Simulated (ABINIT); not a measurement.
# How the form of the self-energy moves the gap of CaO (Lime)

How much does the gap of CaO (Lime) depend on the approximation to the self-energy?

Calculated with ABINIT 10.8.3; PBE and many-body steps on it, plane waves.

This is a report of a sequence of runs, with most program output left out.

## 1. Set-up

Symmetry: Fm-3m, No. 225, cubic system. Conventional cell: a = 4.813 Å, b = 4.813 Å, c = 4.813 Å, α = 90.00°, β = 90.00°, γ = 90.00°. Nearest to Ca lie 6 O at 2.41 Å. Nearest to O lie 6 Ca at 2.41 Å. Farther neighbours and most contacts between anions are not listed.

The cell and positions come from the Crystallography Open Database and are kept as given unless a step says otherwise.

## 2. Empty states on the mesh, 6×6×6 mesh, 251 bands

This step: ABINIT 10.8.3; DFT, PBE, plane waves, norm-conserving pseudopotentials.

The sums over transitions need many empty states on a uniform mesh; this step solves for them.

Input file run.abi:

```
acell 3*1.0 Angstrom
rprim 
  -0.000000000000 2.406500000000 2.406500000000
  2.406500000000 -0.000000000000 2.406500000000
  2.406500000000 2.406500000000 -0.000000000000
ntypat 2
znucl 20 8
natom 2
typat 1 2
xred 
  0.000000000000 0.000000000000 0.000000000000
  0.500000000000 0.500000000000 0.500000000000
pp_dirpath "pseudos"
pseudos "Ca.upf, O.upf"
ecut 36
ngkpt 6 6 6
nshiftk 1
shiftk 0 0 0
kptopt 1
chksymbreak 0
irdden 1
istwfk *1
nband 251
prtvol 0
optdriver 6
gwr_task "HDIAGO"
paral_kgb 0
occopt 1
indata_prefix "in"
outdata_prefix "out"
tmpdata_prefix "tmp"
```

On the command line:

```console
$ OMP_NUM_THREADS=1 mpirun -n 4 abinit run.abi > log
```

Wall time 30 s (4 MPI ranks of Arm Neoverse V1, shared host); peak memory 1.1 GiB.

This step gave:

```
gap                                                           : 3.662 eV
k of the valence top                                          : 0, 0, 0
k of the conduction bottom                                    : 0.5, 0.5, 0
least direct gap                                              : 4.037 eV
k points computed                                             : 16
lowest point of the top converged band, above the valence top : 222.7660 eV
```

On this mesh the gap is 3.662 eV.

The density comes from a self-consistent run that is not shown.

## 3. Screening, 6×6×6 mesh, 243 bands, screening to 304.8 eV

The RPA dielectric matrix is built and inverted for each q.

This step: RPA screening on PBE, plane waves, norm-conserving pseudopotentials.

Edit run.abi of step 2 so:

```diff
@@ -20,10 +20,11 @@
 chksymbreak 0
-irdden 1
 istwfk *1
-nband 251
-prtvol 0
-optdriver 6
-gwr_task "HDIAGO"
-paral_kgb 0
 occopt 1
+irdwfk 1
+optdriver 3
+nband 243
+ecuteps 11.2
+inclvkb 2
+awtr 1
+symchi 1
 indata_prefix "in"
```

Wall time 6.3 min (4 MPI ranks); peak memory 1.9 GiB.

This step gave:

| Property | Result |
| --- | --- |
| ε∞ with local fields, on this mesh, along the program's q direction | 3.565 |
| the same without local fields | 3.924 |
| plasma frequency | 28.13 eV |
| plane waves in the screening matrix | 331 |

Local fields lower ε∞ by 9 %.

## 4. G0W0, Godby-Needs plasmon pole

The self-energy is evaluated for the states that the input lists, and the levels follow from it, in one-shot runs by the linearised quasiparticle equation.

This step: G0W0 on PBE, plane waves, norm-conserving pseudopotentials.

Edit run.abi of step 3 so:

```diff
@@ -23,8 +23,17 @@
 irdwfk 1
-optdriver 3
+optdriver 4
 nband 243
+gwcalctyp 0
+ecutsigx 36
+symsigma 1
+nkptgw 2
+kptgw 
+  0.0000000000 0.0000000000 0.0000000000
+  0.5000000000 0.5000000000 0.0000000000
+bdgw 
+  6 12
+  7 10
 ecuteps 11.2
-inclvkb 2
-awtr 1
-symchi 1
+irdscr 1
+ppmodel 1
 indata_prefix "in"
```

Run time: 76 s. Hardware: 4 MPI ranks; peak memory 2.1 GiB.

This step gave:

```yaml
g0w0_gap_on_the_points_computed: 5.883 eV
starting_gap_on_the_mesh: 3.662 eV
k_of_the_valence_top: 0, 0, 0
k_of_the_conduction_bottom: 0.5, 0.5, 0
z_at_the_valence_top: 0.778
z_at_the_conduction_bottom: 0.85
least_direct_g0w0_gap_on_the_computed_points: 6.291 eV
```

The gap on the mesh goes from 3.66 eV to 5.88 eV, a correction of +2.22 eV.

## 5. G0W0, Hybertsen-Louie plasmon pole

Edit run.abi of step 4 so:

```diff
@@ -37,3 +37,3 @@
 irdscr 1
-ppmodel 1
+ppmodel 2
 indata_prefix "in"
```

Wall time 74 s (4 MPI ranks); peak memory 2 GiB.

Numbers from this step:

| Property | Result |
| --- | --- |
| G0W0 gap on the points computed | 6.24 eV |
| starting gap on the mesh | 3.662 eV |
| k of the valence top | 0, 0, 0 |
| k of the conduction bottom | 0.5, 0.5, 0 |
| Z at the valence top | 0.822 |
| Z at the conduction bottom | 0.883 |
| least direct G0W0 gap on the computed points | 6.601 eV |

Against G0W0 in ABINIT (6×6×6 mesh, 243 bands, screening to 304.8 eV, Godby-Needs plasmon pole), the gap moves by +0.357 eV.

## 6. G0W0, von der Linden-Horsch plasmon pole

Edit run.abi of step 5 so:

```diff
@@ -37,3 +37,3 @@
 irdscr 1
-ppmodel 2
+ppmodel 3
 indata_prefix "in"
```

The job ended after 26 s (4 MPI ranks; peak memory 1.9 GiB).

Numbers from this step:

- G0W0 gap on the points computed: 6.060 eV
- starting gap on the mesh: 3.662 eV
- k of the valence top: 0, 0, 0
- k of the conduction bottom: 0.5, 0.5, 0
- least direct G0W0 gap on the computed points: 6.437 eV

Against G0W0 in ABINIT (6×6×6 mesh, 243 bands, screening to 304.8 eV, Godby-Needs plasmon pole), the gap moves by +0.177 eV.

## 7. G0W0, Engel-Farid plasmon pole

Edit run.abi of step 6 so:

```diff
@@ -37,3 +37,3 @@
 irdscr 1
-ppmodel 3
+ppmodel 4
 indata_prefix "in"
```

The job ended after 26 s (4 MPI ranks; peak memory 1.9 GiB; 1.7 min of CPU time).

This step gave:

```
G0W0 gap on the points computed              : 6.054 eV
starting gap on the mesh                     : 3.662 eV
k of the valence top                         : 0, 0, 0
k of the conduction bottom                   : 0.5, 0.5, 0
least direct G0W0 gap on the computed points : 6.406 eV
```

Against G0W0 in ABINIT (6×6×6 mesh, 243 bands, screening to 304.8 eV, Godby-Needs plasmon pole), the gap moves by +0.171 eV.

## 8. One-shot Hartree-Fock

This step: one-shot Hartree-Fock on PBE, plane waves, norm-conserving pseudopotentials.

Edit run.abi of step 7 so:

```diff
@@ -24,4 +24,4 @@
 optdriver 4
-nband 243
-gwcalctyp 0
+nband 12
+gwcalctyp 5
 ecutsigx 36
@@ -35,5 +35,4 @@
   7 10
-ecuteps 11.2
-irdscr 1
-ppmodel 4
+ixc_sigma 40
+fftgw 31
 indata_prefix "in"
```

Wall time 2.7 s (4 MPI ranks); peak memory 0.16 GiB.

This step gave:

```yaml
quasiparticle_gap_on_the_points_computed: 14.42 eV
starting_gap_on_the_mesh: 3.662 eV
k_of_the_valence_top: 0, 0, 0
k_of_the_conduction_bottom: 0, 0, 0
least_direct_quasiparticle_gap_on_the_computed_points: 14.42 eV
```

Against G0W0 in ABINIT (6×6×6 mesh, 243 bands, screening to 304.8 eV, Godby-Needs plasmon pole), the gap moves by +8.539 eV.

## 9. Screening, 6×6×6 mesh, 243 bands, screening to 304.8 eV

This step: RPA screening on PBE, plane waves, norm-conserving pseudopotentials.

Edit run.abi of step 8 so:

```diff
@@ -23,16 +23,14 @@
 irdwfk 1
-optdriver 4
-nband 12
-gwcalctyp 5
-ecutsigx 36
-symsigma 1
-nkptgw 2
-kptgw 
-  0.0000000000 0.0000000000 0.0000000000
-  0.5000000000 0.5000000000 0.0000000000
-bdgw 
-  6 12
-  7 10
-ixc_sigma 40
-fftgw 31
+optdriver 3
+nband 243
+ecuteps 11.2
+inclvkb 2
+awtr 1
+symchi 1
+gwcalctyp 2
+nfreqre 16
+freqremax 40 eV
+nfreqim 8
+spmeth 1
+nomegasf 120
 indata_prefix "in"
```

It took 16 min on 4 MPI ranks; peak memory 2.4 GiB.

Numbers from this step:

```
ε∞ with local fields, on this mesh, along the program's q direction : 3.646
the same without local fields                                       : 4.017
plasma frequency                                                    : 28.13 eV
plane waves in the screening matrix                                 : 331
```

## 10. G0W0, contour deformation

This step: G0W0 on PBE, plane waves, norm-conserving pseudopotentials.

Edit run.abi of step 9 so:

```diff
@@ -23,14 +23,16 @@
 irdwfk 1
-optdriver 3
+optdriver 4
 nband 243
+gwcalctyp 2
+ecutsigx 36
+symsigma 1
+nkptgw 2
+kptgw 
+  0.0000000000 0.0000000000 0.0000000000
+  0.5000000000 0.5000000000 0.0000000000
+bdgw 
+  6 12
+  7 10
 ecuteps 11.2
-inclvkb 2
-awtr 1
-symchi 1
-gwcalctyp 2
-nfreqre 16
-freqremax 40 eV
-nfreqim 8
-spmeth 1
-nomegasf 120
+irdscr 1
 indata_prefix "in"
```

The job ended after 41 s (4 MPI ranks; peak memory 3 GiB; 2.7 min of CPU time).

Numbers from this step:

| Quantity | Value |
| --- | --- |
| G0W0 gap on the points computed | 5.814 eV |
| starting gap on the mesh | 3.662 eV |
| k of the valence top | 0, 0, 0 |
| k of the conduction bottom | 0.5, 0.5, 0 |
| least direct G0W0 gap on the computed points | 6.203 eV |

Against G0W0 in ABINIT (6×6×6 mesh, 243 bands, screening to 304.8 eV, Godby-Needs plasmon pole), the gap moves by −0.069 eV.

## 11. Screening, 6×6×6 mesh, 243 bands, screening to 304.8 eV

This step: RPA screening on PBE, plane waves, norm-conserving pseudopotentials.

Edit run.abi of step 10 so:

```diff
@@ -23,16 +23,11 @@
 irdwfk 1
-optdriver 4
+optdriver 3
 nband 243
-gwcalctyp 2
-ecutsigx 36
-symsigma 1
-nkptgw 2
-kptgw 
-  0.0000000000 0.0000000000 0.0000000000
-  0.5000000000 0.5000000000 0.0000000000
-bdgw 
-  6 12
-  7 10
 ecuteps 11.2
-irdscr 1
+inclvkb 2
+awtr 1
+symchi 1
+gwcalctyp 1
+nfreqre 0
+nfreqim 16
 indata_prefix "in"
```

Wall time 30 min (4 MPI ranks); peak memory 2 GiB; 2 h of CPU time.

This step gave:

| Property | Result |
| --- | --- |
| ε∞ with local fields, on this mesh, along the program's q direction | 3.565 |
| the same without local fields | 3.924 |
| plasma frequency | 28.13 eV |
| plane waves in the screening matrix | 331 |

## 12. G0W0, analytic continuation

This step: G0W0 on PBE, plane waves, norm-conserving pseudopotentials.

Edit run.abi of step 11 so:

```diff
@@ -23,11 +23,18 @@
 irdwfk 1
-optdriver 3
+optdriver 4
 nband 243
+gwcalctyp 1
+ecutsigx 36
+symsigma 1
+nkptgw 2
+kptgw 
+  0.0000000000 0.0000000000 0.0000000000
+  0.5000000000 0.5000000000 0.0000000000
+bdgw 
+  6 12
+  7 10
 ecuteps 11.2
-inclvkb 2
-awtr 1
-symchi 1
-gwcalctyp 1
-nfreqre 0
-nfreqim 16
+irdscr 1
+nomegasi 12
+omegasimax 25 eV
 indata_prefix "in"
```

It took 47 s on 4 MPI ranks; peak memory 2.6 GiB.

This step gave:

```yaml
g0w0_gap_on_the_points_computed: 5.883 eV
starting_gap_on_the_mesh: 3.662 eV
k_of_the_valence_top: 0, 0, 0
k_of_the_conduction_bottom: 0.5, 0.5, 0
least_direct_g0w0_gap_on_the_computed_points: 6.287 eV
```

Against G0W0 in ABINIT (6×6×6 mesh, 243 bands, screening to 304.8 eV, Godby-Needs plasmon pole), the gap moves by +0.000 eV.

## 13. Side by side

Times are wall times on 4 MPI ranks of Arm Neoverse V1, shared host, good to a factor of about two. A run's time includes the screening step that it read.

```
                                     run   mesh  bands  screening cutoff (eV)  DFT gap (eV)  gap on the mesh (eV)  direct (eV)  ε∞ used     time
          G0W0, Godby-Needs plasmon pole  6×6×6    243                  304.8         3.662                 5.883        6.291     3.56  7.6 min
      G0W0, Hybertsen-Louie plasmon pole  6×6×6    243                  304.8         3.662                 6.240        6.601     3.56  7.6 min
G0W0, von der Linden-Horsch plasmon pole  6×6×6    243                  304.8         3.662                 6.060        6.437     3.56  6.8 min
          G0W0, Engel-Farid plasmon pole  6×6×6    243                  304.8         3.662                 6.054        6.406     3.56  6.8 min
                   one-shot Hartree-Fock  6×6×6      -                      -         3.662                14.422       14.422        -    2.7 s
               G0W0, contour deformation  6×6×6    243                  304.8         3.662                 5.814        6.203     3.65   17 min
             G0W0, analytic continuation  6×6×6    243                  304.8         3.662                 5.883        6.287     3.56   31 min
```

## 14. What came out

```yaml
g0w0_godby_needs_plasmon_pole: 5.883 eV
g0w0_hybertsen_louie_plasmon_pole: 6.240 eV
g0w0_von_der_linden_horsch_plasmon_pole: 6.060 eV
g0w0_engel_farid_plasmon_pole: 6.054 eV
one_shot_hartree_fock: 14.422 eV
g0w0_contour_deformation: 5.814 eV
g0w0_analytic_continuation: 5.883 eV
known_limits: not at the basis limit
```

What this shows: G0W0, Hybertsen-Louie plasmon pole: +0.357 eV against G0W0, Godby-Needs plasmon pole. G0W0, von der Linden-Horsch plasmon pole: +0.177 eV against G0W0, Godby-Needs plasmon pole. G0W0, Engel-Farid plasmon pole: +0.171 eV against G0W0, Godby-Needs plasmon pole. One-shot Hartree-Fock: +8.539 eV against G0W0, Godby-Needs plasmon pole. G0W0, contour deformation: −0.069 eV against G0W0, Godby-Needs plasmon pole. G0W0, analytic continuation: no change against G0W0, Godby-Needs plasmon pole. Bare exchange alone opens the gap to 14.42 eV; against G0W0, correlation takes back 8.54 eV. Bands and cutoff are finite, so the gap is not at the basis limit. The miss can reach some tenths of an eV and take either sign; the mesh is an error of its own. In the G0W0 runs levels were corrected at 2 k points alone, so a gap called «on the mesh» is the least over those, and an edge elsewhere would be missed.

[Paths, hosts, dates, memory and timing lines, banners, echoed tables and standing remarks are left out of the program output.]

[Logs are printed without paths, hosts, clocks, repeated set-up lines and the standing remarks that a program may print on its own settings, such as how far it seeks lower states.]

[Runs of the session that timed out or met a known fault of the program may be left out.]

[Hosts, paths, dates, database ids (printed as entryN), source tags and the programs' standing remarks are cut or masked in the printed files.]

[G0W0 gaps are taken among the corrected bands and points alone; a level outside them can change the order at an edge.]

[Where the unnamed code stands beside ABINIT at settings called matched, ABINIT's density can come from a denser mesh and the files from another edition; pairs whose starting gaps differed by over 0.03 eV were left out, so agreement reads better than it is.]
